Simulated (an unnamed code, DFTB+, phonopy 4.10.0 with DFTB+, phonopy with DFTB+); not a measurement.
# SnSb (Pm-3m): a ladder of cost for phonons

Aim: how near do cheap force models come to DFT for the phonons of SnSb (Pm-3m)?

Method: DFT LDA, scalar-relativistic, plane waves, PAW (first level), in the unnamed code.

This is a report of a sequence of runs, with most program output left out.

### 1. Set-up

Symmetry: Pm-3m, No. 221, cubic system. Conventional cell: a = 3.803 Å, b = 3.803 Å, c = 3.803 Å, α = 90.00°, β = 90.00°, γ = 90.00°. Sn has 8 Sb at 3.29 Å nearest. Nearest to Sb lie 8 Sn at 3.29 Å. Farther neighbours are not listed.

### 2. A first look

A cheap run with smearing and empty bands tells whether the crystal has a gap, which sets the smearing width and the k meshes later on.

Input file input.yaml:

```yaml
crystal:
  lattice:
    - [3.803308, 0.0, 0.0]
    - [0.0, 3.803308, 0.0]
    - [0.0, 0.0, 3.803308]
  atoms:
    - { symbol: Sn, position: [0.5, 0.5, 0.5] }
    - { symbol: Sb, position: [0.0, 0.0, 0.0] }
kpoints:
  mp_grid: { grid: [6, 6, 6] }
hamiltonian:
  xc: lda
scf:
  occupations: { method: gaussian, width: 0.1 }
output:
  forces: true
  stress: true
  eigenvalues: true
```

On the command line:

```sh
$ dft run input.yaml --threads 2 --pin off --max-ram 5120MiB --backend cpu --events-out ev --progress --plain --runs-dir out
```

Wall time 0.57 s (2 threads of Intel Xeon Platinum 8488C (Sapphire Rapids), shared host); peak memory 0.37 GiB.

Numbers from this step:

| Quantity | Value |
| --- | --- |
| pressure | -4.200 GPa |
| volume per atom | 27.51 Å³ |
| gap on the k-mesh | 0 eV |

No gap opens on this mesh, so smearing is kept; the start stands at -4.2 GPa.

### 3. Relaxing the cell and atoms

Harmonic phonons need atoms free of forces, and the cell at zero pressure is wanted, so the reference level first brings cell and atoms to rest.

input.yaml, the sections that differ from step 2:

```yaml
kpoints:
  mp_grid: { grid: [10, 10, 10] }
output:
  forces: true
  stress: true
  eigenvalues: true
  write_density: true
  write_potential: true
  elf: true
  volumetric_format: npy
relax:
  adjacent_minimum: "off"
  f_tol: 0.005
  max_steps: 80
  cell: { stress_tol: 0.05 }
# crystal, hamiltonian, scf: as in step 2
```

Run time: 6.4 s. Hardware: 2 threads; peak memory 0.41 GiB; 12 s of CPU time.

Relaxation path:

| step | energy less that of the first step (eV) | largest force component (eV/Å) | pressure (GPa) | volume (Å³) |
| --- | --- | --- | --- | --- |
| 1 | 0.0000 | 0.0000 | -4.17 | 55.02 |
| 2 | -0.0557 | 0.0000 | 1.49 | 49.78 |
| 3 | -0.0601 | 0.0000 | -0.27 | 51.06 |
| 4 | -0.0604 | 0.0000 | -0.01 | 50.85 |
| 5* | -0.0595 | 0.0000 | -0.02 | 50.85 |

Relaxation steps marked * repeat the geometry before them on a plane-wave basis chosen anew for their cell, so energy and pressure can jump there.

Forces are held to the 48 operations that the run works with; a distortion that breaks them can't arise in this run.

| conventional cell, symmetrised | before | after | change |
| --- | --- | --- | --- |
| a (Å) | 3.803 | 3.705 | -2.6 % |
| b (Å) | 3.803 | 3.705 | -2.6 % |
| c (Å) | 3.803 | 3.705 | -2.6 % |
| volume (Å³/atom) | 27.51 | 25.43 | -7.6 % |

The relaxed structure:

```
Sn Sb
1.0
     3.70491    0.00000    0.00000
     0.00000    3.70491    0.00000
     0.00000    0.00000    3.70491
Sn Sb
1 1
Direct
  0.50000 0.50000 0.50000
  0.00000 0.00000 0.00000
```

Worked out from the results:

```yaml
pressure: -0.01533 GPa
volume_per_atom: 25.43 Å³
```

### 4. Tight relaxation

Linear response wants forces and stress near zero, so the relaxation is tightened. Mesh or smearing change with it, which can move the cell a little.

Input file input.yaml:

```yaml
crystal:
  lattice:
    - [3.70490548, 0.0, 0.0]
    - [0.0, 3.70490548, 0.0]
    - [0.0, 0.0, 3.70490548]
  atoms:
    - { symbol: Sn, position: [0.5, 0.5, 0.5] }
    - { symbol: Sb, position: [0.0, 0.0, 0.0] }
kpoints:
  mp_grid: { grid: [12, 12, 12] }
hamiltonian:
  xc: lda
scf:
  occupations: { method: methfessel_paxton, width: 0.15 }
output:
  forces: true
  stress: true
  eigenvalues: true
relax:
  adjacent_minimum: "off"
  f_tol: 0.001
  max_steps: 60
  cell: { stress_tol: 0.01 }
```

It took 6.6 s on 2 threads; peak memory 0.45 GiB.

Step by step:

| step | energy less that of the first step (eV) | largest force component (eV/Å) | pressure (GPa) | volume (Å³) |
| --- | --- | --- | --- | --- |
| 1 | 0.0000 | 0.0000 | 0.49 | 50.85 |
| 2 | -0.0003 | 0.0000 | -0.24 | 51.43 |
| 3 | -0.0005 | 0.0000 | 0.00 | 51.24 |
| 4* | -0.0006 | 0.0000 | 0.00 | 51.24 |

Relaxation steps marked * repeat the geometry before them on a plane-wave basis chosen anew for their cell, so energy and pressure can jump there.

The run keeps the 48 symmetry operations that it works with, so distortions that break them were not tested.

| conventional cell, symmetrised | before | after | change |
| --- | --- | --- | --- |
| a (Å) | 3.705 | 3.714 | +0.2 % |
| b (Å) | 3.705 | 3.714 | +0.2 % |
| c (Å) | 3.705 | 3.714 | +0.2 % |
| volume (Å³/atom) | 25.43 | 25.62 | +0.7 % |

Final coordinates:

```cif
data_structure
_symmetry_space_group_name_H-M 'P 1'
_symmetry_Int_Tables_number 1
_cell_length_a 3.7141
_cell_length_b 3.7141
_cell_length_c 3.7141
_cell_angle_alpha 90.000
_cell_angle_beta 90.000
_cell_angle_gamma 90.000
_cell_volume 51.24
loop_
_atom_site_label
_atom_site_type_symbol
_atom_site_fract_x
_atom_site_fract_y
_atom_site_fract_z
_atom_site_occupancy
Sn1 Sn 0.50000 0.50000 0.50000 1
Sb2 Sb 0.00000 0.00000 0.00000 1
```

Worked out from the results:

| Quantity | Value |
| --- | --- |
| pressure | -0.003635 GPa |
| volume per atom | 25.62 Å³ |

The pressure is down to 0.004 GPa, small enough for phonons.

### 5. Reference phonons by linear response

Linear response needs no supercell and no finite shift, so it serves as the reference.

Input file input.yaml:

```yaml
crystal:
  lattice:
    - [3.7141345059, 0.0, 0.0]
    - [0.0, 3.7141345059, 0.0]
    - [0.0, 0.0, 3.7141345059]
  atoms:
    - { symbol: Sn, position: [0.5, 0.5, 0.5] }
    - { symbol: Sb, position: [0.0, 0.0, 0.0] }
kpoints:
  mp_grid: { grid: [12, 12, 12] }
hamiltonian:
  xc: lda
scf:
  occupations: { method: methfessel_paxton, width: 0.15 }
output:
  eigenvalues: true
phonons:
  method: dfpt
  qmesh: [3, 3, 3]
  temperatures: { t_max: 1000, t_step: 50 }
  qpath:
    path:
      - [[0.0, 0.0, 0.0], [0.0, 0.5, 0.0], [0.5, 0.5, 0.0], [0.0, 0.0, 0.0], [0.5, 0.5, 0.5], [0.0, 0.5, 0.0]]
      - [[0.5, 0.5, 0.5], [0.5, 0.5, 0.0]]
    npoints: 12
```

Wall time 3.4 min (2 threads); peak memory 2.5 GiB; 6.7 min of CPU time.

Numbers from this step:

```
sum-rule residual before enforcement                               : 2.01e-4 eV/Å²
lowest frequency on the path                                       : -36.60 cm⁻¹
share of modes beyond 3i cm⁻¹ on the dense interpolated mesh       : 0.0545
highest optical zone-centre mode (no LO-TO term)                   : 78.48 cm⁻¹
lowest optical zone-centre mode                                    : 78.48 cm⁻¹
lowest mode on the q mesh (acoustic ones at the zone centre apart) : 26.31 cm⁻¹
```

Frequencies (cm⁻¹) at each irreducible wavevector; negative means imaginary. Frequencies by wavevector:

| q (fractions) | star | mode 1 | mode 2 | mode 3 | mode 4 | mode 5 | mode 6 |
| --- | --- | --- | --- | --- | --- | --- | --- |
| 0 0 0 | 1 | 0 | 0 | 0 | 78.48 | 78.48 | 78.48 |
| 0 0 0.3333 | 6 | 46.8 | 46.8 | 69.25 | 69.25 | 69.6 | 77.75 |
| 0 0.3333 0.3333 | 12 | 26.31 | 27.26 | 48.43 | 50.63 | 87.35 | 99.23 |
| 0.3333 0.3333 0.3333 | 8 | 26.46 | 59.95 | 66.46 | 66.46 | 97.36 | 97.36 |

No LO-TO term; unit eigenvectors of the mass-weighted matrix. The modes at Γ (shares of kinetic energy by element, %):

| mode | frequency (cm⁻¹) | symmetry | Sn % | Sb % |
| --- | --- | --- | --- | --- |
| 1 | 0.0 | T1u | 49 | 51 |
| 2 | 0.0 | T1u | 49 | 51 |
| 3 | 0.0 | T1u | 49 | 51 |
| 4 | 78.5 | T1u | 51 | 49 |
| 5 | 78.5 | T1u | 51 | 49 |
| 6 | 78.5 | T1u | 51 | 49 |

Displacements in mode 4 (78.5 cm⁻¹), the largest set to 1:
```
Sn1  0.00  0.03  1.00
Sb2  0.00 -0.02 -0.98
```

The lowest mode on the 3×3×3 mesh, acoustic ones at Γ apart, lies at 26 cm⁻¹. Between the solved points the interpolation dips to 37i cm⁻¹, which a larger supercell would have to confirm.

### 6. Forces on displaced supercells, DFTB+ GFN1-xTB

Moving one atom of a 3×3×3 supercell by 0.03 Å and reading all forces gives a row of force constants; symmetry keeps the number of cells small. Extended tight binding keeps a minimal basis and fitted matrix elements, to save cost against DFT; its parameters were fitted to molecules.

This step: GFN1-xTB tight binding, periodic (DFTB+ 25.1).

Input file forces.py:

```python
import os
import numpy as np
from ase.io import read, write
from ase.units import Rydberg
from ase.calculators.dftb import Dftb
from glob import glob

def calculator(label):
    return Dftb(label=label, directory=label, kpts={'size': (4, 4, 4), 'gamma': True}, Hamiltonian_='xTB', Hamiltonian_Method='GFN1-xTB', Hamiltonian_SCCTolerance=1e-8, Hamiltonian_MaxSCCIterations=200, Hamiltonian_Filling='Fermi { Temperature [K] = 1160 }', Hamiltonian_Mixer='Broyden { MixingParameter = 0.1 }')

forces = []
for name in sorted(glob('POSCAR-*')):
    atoms = read(name, format='vasp')
    atoms.calc = calculator(name.replace('POSCAR', 'disp'))
    forces.append(atoms.get_forces())
    print(name, 'energy', round(atoms.get_potential_energy(), 6), 'eV  largest force', round(float(abs(forces[-1]).max()), 5), 'eV/A', flush=True)
np.save('forces.npy', np.array(forces))
```

Input file POSCAR:

```
Sn Sb
 1.0000000000000000
     3.7141345059190671    0.0000000000000000   -0.0000000000000000
     0.0000000000000000    3.7141345059190671    0.0000000000000000
     0.0000000000000000    0.0000000000000000    3.7141345059190671
 Sn  Sb 
   1   1
Direct
  0.5000000000000000  0.5000000000000000  0.5000000000000000
 -0.0000000000000000 -0.0000000000000000  0.0000000000000000
```

Input file displace.py:

```python
import phonopy
from phonopy.interface.calculator import read_crystal_structure, write_supercells_with_displacements
cell, info = read_crystal_structure('POSCAR', interface_mode='vasp')
ph = phonopy.Phonopy(cell, supercell_matrix=[3, 3, 3], primitive_matrix='P')
ph.generate_displacements(distance=0.03)
write_supercells_with_displacements('vasp', ph.supercell, ph.supercells_with_displacements)
ph.save('phonopy_disp.yaml')
print(len(ph.supercells_with_displacements), 'displaced supercells of', len(ph.supercell), 'atoms')
```

On the command line:

```sh
$ python displace.py
$ OMP_NUM_THREADS=2 python forces.py
```

The largest force component is 0.045 eV/Å.

### 7. Force constants by phonopy, DFTB+ GFN1-xTB

Forces over shifts give the constants, symmetry fills in the rest, and the drift of the forces is removed so that the acoustic modes vanish at Γ. Only wavevectors that fit the supercell are exact.

Input file phonons.py:

```python
import numpy as np
import phonopy

ph = phonopy.load('phonopy_disp.yaml', produce_fc=False, is_nac=False)
f = np.load('forces.npy')
ph.forces = f - f.mean(axis=1, keepdims=True)
ph.produce_force_constants()
ph.symmetrize_force_constants()
ph.run_mesh([3, 3, 3], is_gamma_center=True)
m = ph.get_mesh_dict()
for q, w, x in zip(m['qpoints'], m['weights'], m['frequencies']):
    print('q', np.round(q, 4), 'weight', w, 'THz', np.round(x, 3))
ph.run_mesh([15, 15, 15], is_gamma_center=True)
ph.run_thermal_properties(temperatures=[100, 300], cutoff_frequency=0.05)
for t, F, S, C in zip(*ph.thermal_properties.thermal_properties):
    print(f'T {t:.0f} K  F {F:.3f} kJ/mol  S {S:.3f} J/K/mol  Cv {C:.3f} J/K/mol')
```

On the command line:

```sh
$ python phonons.py
```

Worked out from the results:

- share of modes beyond 3i cm⁻¹ on the dense interpolated mesh: 0.1681
- lowest frequency on the path: -56.26 cm⁻¹
- highest optical zone-centre mode (no LO-TO term): 94.69 cm⁻¹
- lowest optical zone-centre mode: 94.69 cm⁻¹
- lowest mode on the q mesh (acoustic ones at the zone centre apart): -47.51 cm⁻¹

No LO-TO term; unit eigenvectors of the mass-weighted matrix. Modes at Γ, with each element's share of the kinetic energy:

| mode | frequency (cm⁻¹) | symmetry | Sn % | Sb % |
| --- | --- | --- | --- | --- |
| 1 | 0.0 | T1u | 49 | 51 |
| 2 | 0.0 | T1u | 49 | 51 |
| 3 | 0.0 | T1u | 49 | 51 |
| 4 | 94.7 | T1u | 51 | 49 |
| 5 | 94.7 | T1u | 51 | 49 |
| 6 | 94.7 | T1u | 51 | 49 |

Frequencies (cm⁻¹) at each irreducible wavevector; negative means imaginary. Frequencies by wavevector:

| q (fractions) | star | mode 1 | mode 2 | mode 3 | mode 4 | mode 5 | mode 6 |
| --- | --- | --- | --- | --- | --- | --- | --- |
| 0 0 0 | 1 | 0 | 0 | 0 | 94.69 | 94.69 | 94.69 |
| 0.3333 0 0 | 6 | 48.55 | 65.15 | 65.15 | 73.86 | 86.85 | 86.85 |
| 0.3333 0.3333 0 | 12 | -47.51 | 40.28 | 45.32 | 52.68 | 70.81 | 77.6 |
| 0.3333 0.3333 0.3333 | 8 | -42.52 | 23.74 | 49.8 | 49.8 | 84.43 | 84.43 |

Phonopy, no LO-TO term. The phonon branches at the labelled points (cm⁻¹):

| point | branch 1 | branch 2 | branch 3 | branch 4 | branch 5 | branch 6 |
| --- | --- | --- | --- | --- | --- | --- |
| Γ | 0 | 0 | 0 | 95 | 95 | 95 |
| halfway | 41 | 54 | 54 | 81 | 89 | 89 |
| X | 54 | 67 | 75 | 75 | 84 | 84 |
| halfway | -13 | 28 | 56 | 62 | 67 | 73 |
| M | -56 | -56 | 28 | 45 | 45 | 60 |
| halfway | -40 | 53 | 62 | 77 | 77 | 83 |
| Γ | 0 | 0 | 0 | 95 | 95 | 95 |
| halfway | 37 | 40 | 40 | 53 | 80 | 80 |
| R | 57 | 57 | 57 | 79 | 79 | 79 |
| halfway | -41 | -33 | 39 | 54 | 85 | 86 |
| X | 54 | 67 | 75 | 75 | 84 | 84 |
| jump to R | 57 | 57 | 57 | 79 | 79 | 79 |
| halfway | 26 | 26 | 58 | 59 | 60 | 60 |
| M | -56 | -56 | 28 | 45 | 45 | 60 |

Phonopy on the run's constants, 15x15x15 mesh, Gaussian sigma 2.0 cm-1. Table of phonon density of states by wavenumber; read off at these points; values in 1/cm⁻¹/cell:

| wavenumber (cm⁻¹) | Sb | Sn |
| --- | --- | --- |
| -65.0 | 0 | 0 |
| -60.0 | 4.6e-5 | 5.9e-5 |
| -55.0 | 0.00146 | 0.00195 |
| -50.0 | 0.00404 | 0.00518 |
| -45.0 | 0.00816 | 0.00941 |
| -40.0 | 0.0180 | 0.0161 |
| -38.4 | 0.0189 | 0.0169 |
| -35.0 | 0.0144 | 0.0147 |
| -30.0 | 0.0163 | 0.0217 |
| -25.0 | 0.0104 | 0.0137 |
| -20.0 | 0.00957 | 0.0120 |
| -15.0 | 0.00380 | 0.00692 |
| -10.0 | 0.00505 | 0.00527 |
| -5.0 | 0.00148 | 0.00121 |
| 0.0 | 6.5e-4 | 6.9e-4 |
| 5.0 | 0.00196 | 0.00252 |
| 10.0 | 0.00307 | 0.00302 |
| 15.0 | 0.00761 | 0.00813 |
| 20.0 | 0.00773 | 0.00894 |
| 25.0 | 0.00795 | 0.00928 |
| 30.0 | 0.0137 | 0.0145 |
| 35.0 | 0.0182 | 0.0191 |
| 40.0 | 0.0193 | 0.0208 |
| 45.0 | 0.0267 | 0.0261 |
| 50.0 | 0.0296 | 0.0287 |
| 55.0 | 0.0459 | 0.0296 |
| 60.0 | 0.0531 | 0.0400 |
| 61.5 | 0.0551 | 0.0418 |
| 65.0 | 0.0473 | 0.0406 |
| 70.0 | 0.0505 | 0.0493 |
| 75.0 | 0.0620 | 0.0523 |
| 75.7 | 0.0622 | 0.0538 |
| 80.0 | 0.0511 | 0.0552 |
| 83.4 | 0.0431 | 0.0600 |
| 85.0 | 0.0382 | 0.0567 |
| 90.0 | 0.0163 | 0.0188 |
| 95.0 | 0.00502 | 0.00502 |
| 100.0 | 1.0e-4 | 1.0e-4 |
| 105.0 | 0 | 0 |

The thermal lines of the log leave the imaginary modes out and are not taken as results.

The top of the spectrum, reached at another wavevector, goes from 102 cm⁻¹ in the first level to 96 cm⁻¹ in the same cell, which was relaxed with LDA and not with GFN1-xTB. An imaginary mode of 48i cm⁻¹ appears.

### 8. The two compared: unnamed-code LDA and DFTB+ GFN1-xTB

Modes are matched by rank at each shared wavevector, so modes of unlike symmetry can be paired where their order differs.

Numbers from this step:

```
root-mean-square difference             : 26.62 cm⁻¹
largest difference                      : 73.82 cm⁻¹
root-mean-square difference on the path : 26.2 cm⁻¹
largest difference on the path          : 87.6 cm⁻¹
```

The 12 of 21 modes that differ most. Frequencies side by side:

| q (reciprocal lattice) | mode | unnamed-code LDA (cm⁻¹) | DFTB+ GFN1-xTB (cm⁻¹) |
| --- | --- | --- | --- |
| 0 0 0 | 4 | 78.48 | 94.69 |
| 0 0 0 | 5 | 78.48 | 94.69 |
| 0 0 0 | 6 | 78.48 | 94.69 |
| 0 0 0.3333 | 2 | 46.8 | 65.15 |
| 0 0 0.3333 | 5 | 69.6 | 86.85 |
| 0 0.3333 0.3333 | 1 | 26.31 | -47.51 |
| 0 0.3333 0.3333 | 5 | 87.35 | 70.81 |
| 0 0.3333 0.3333 | 6 | 99.23 | 77.6 |
| 0.3333 0.3333 0.3333 | 1 | 26.46 | -42.52 |
| 0.3333 0.3333 0.3333 | 2 | 59.95 | 23.74 |
| 0.3333 0.3333 0.3333 | 3 | 66.46 | 49.8 |
| 0.3333 0.3333 0.3333 | 4 | 66.46 | 49.8 |

Lines: unnamed-code LDA. The phonon branches at the labelled points (cm⁻¹):

| point | branch 1 | branch 2 | branch 3 | branch 4 | branch 5 | branch 6 |
| --- | --- | --- | --- | --- | --- | --- |
| Γ | 0 | 0 | 0 | 78 | 78 | 78 |
| halfway | 38 | 38 | 62 | 73 | 73 | 74 |
| X | 59 | 59 | 62 | 62 | 74 | 84 |
| halfway | 33 | 42 | 44 | 50 | 92 | 94 |
| M | -36 | 30 | 30 | 34 | 102 | 102 |
| halfway | 24 | 44 | 57 | 63 | 78 | 90 |
| Γ | 0 | 0 | 0 | 78 | 78 | 78 |
| halfway | 28 | 53 | 53 | 64 | 89 | 89 |
| R | 84 | 84 | 84 | 87 | 87 | 87 |
| halfway | -34 | 30 | 83 | 85 | 86 | 87 |
| X | 59 | 59 | 62 | 62 | 74 | 84 |
| R | 84 | 84 | 84 | 87 | 87 | 87 |
| halfway | 54 | 64 | 64 | 66 | 94 | 94 |
| M | -36 | 30 | 30 | 34 | 102 | 102 |

The same for DFTB+ GFN1-xTB:

| point | branch 1 | branch 2 | branch 3 | branch 4 | branch 5 | branch 6 |
| --- | --- | --- | --- | --- | --- | --- |
| Γ | 0 | 0 | 0 | 95 | 95 | 95 |
| X | 54 | 67 | 75 | 75 | 84 | 84 |
| M | -56 | -56 | 28 | 45 | 45 | 60 |
| Γ | 0 | 0 | 0 | 95 | 95 | 95 |
| R | 57 | 57 | 57 | 79 | 79 | 79 |
| X | 54 | 67 | 75 | 75 | 84 | 84 |
| R | 57 | 57 | 57 | 79 | 79 | 79 |
| M | -56 | -56 | 28 | 45 | 45 | 60 |

Differences on the mesh leave out the acoustic modes at Γ and count each listed wavevector once.

The largest difference on the solved modes is 73.8 cm⁻¹, 73 % of the first level's highest frequency, between 26 and 48i cm⁻¹ as paired by rank.

### 9. Relaxing the cell, DFTB+ GFN1-xTB

A level has its own equilibrium cell, which is sought here; levels that aren't relaxed below take the first one's cell. 

Input file relax.py:

```python
import os
import numpy as np
from ase.io import read, write
from ase.units import Rydberg
from ase.calculators.dftb import Dftb
from ase.constraints import FixSymmetry
from ase.optimize import BFGS
from ase.filters import FrechetCellFilter

def calculator(label):
    return Dftb(label=label, directory=label, kpts={'size': (12, 12, 12), 'gamma': True}, Hamiltonian_='xTB', Hamiltonian_Method='GFN1-xTB', Hamiltonian_SCCTolerance=1e-8, Hamiltonian_MaxSCCIterations=200, Hamiltonian_Filling='Fermi { Temperature [K] = 1160 }', Hamiltonian_Mixer='Broyden { MixingParameter = 0.1 }')

atoms = read('POSCAR')
atoms.set_constraint(FixSymmetry(atoms))
atoms.calc = calculator('relax')
opt = BFGS(FrechetCellFilter(atoms), trajectory='relax.traj')
if not opt.run(fmax=0.002, steps=60):
    raise RuntimeError('relaxation not converged')
print('cell', atoms.cell.cellpar().round(4), 'volume per atom', round(atoms.get_volume() / len(atoms), 4))
atoms.set_constraint()
if not os.environ.get('OMPI_COMM_WORLD_RANK', '0').strip('0'):
    write('POSCAR_relaxed', atoms, format='vasp', direct=True, parallel=False)
```

POSCAR is that of step 6.

On the command line:

```sh
$ OMP_NUM_THREADS=2 python relax.py
```

Step by step:

| step | energy less that of the first step (eV) | volume (Å³) |
| --- | --- | --- |
| 1 | 0.0000 | 51.24 |
| 2 | -0.5003 | 47.54 |
| 3 | -0.9754 | 37.35 |
| 4 | -1.0421 | 41.15 |
| 5 | -1.0605 | 40.42 |
| 6 | -1.0617 | 40.34 |

| conventional cell, symmetrised | before | after | change |
| --- | --- | --- | --- |
| a (Å) | 3.714 | 3.430 | -7.7 % |
| b (Å) | 3.714 | 3.430 | -7.7 % |
| c (Å) | 3.714 | 3.430 | -7.7 % |
| volume (Å³/atom) | 25.62 | 20.17 | -21.3 % |

The relaxed structure:

```cif
data_structure
_symmetry_space_group_name_H-M 'P 1'
_symmetry_Int_Tables_number 1
_cell_length_a 3.4296
_cell_length_b 3.4296
_cell_length_c 3.4296
_cell_angle_alpha 90.000
_cell_angle_beta 90.000
_cell_angle_gamma 90.000
_cell_volume 40.34
loop_
_atom_site_label
_atom_site_type_symbol
_atom_site_fract_x
_atom_site_fract_y
_atom_site_fract_z
_atom_site_occupancy
Sn1 Sn 0.50000 0.50000 0.50000 1
Sb2 Sb 0.00000 0.00000 0.00000 1
```

Numbers from this step:

```yaml
volume_per_atom: 20.17 Å³
```

Its volume is 21.3 % below that of the first level.

### 10. Forces on displaced supercells, DFTB+ GFN1-xTB (own cell)

forces.py is that of step 6.

Input file POSCAR:

```
Sn Sb
 1.0000000000000000
     3.4295594000000009    0.0000000000000000    0.0000000000000000
     0.0000000000000000    3.4295594000000009    0.0000000000000000
     0.0000000000000000    0.0000000000000000    3.4295594000000009
 Sn  Sb 
   1   1
Direct
  0.5000000000000000  0.5000000000000000  0.5000000000000000
  0.0000000000000000  0.0000000000000000  0.0000000000000000
```

displace.py is that of step 6.

On the command line:

```sh
$ python displace.py
$ OMP_NUM_THREADS=2 python forces.py
```

The largest force component is 0.25 eV/Å.

(Continued in part 2 of 2.)

[Host names and launcher messages were left out of these logs when they were recorded.]

[Logs are printed without paths, hosts, clocks, repeated set-up lines and the standing remarks that a program may print on its own settings, such as how far it seeks lower states.]

[Hosts, paths, dates, database ids (printed as entryN), source tags and the programs' standing remarks are cut or masked in the printed files.]
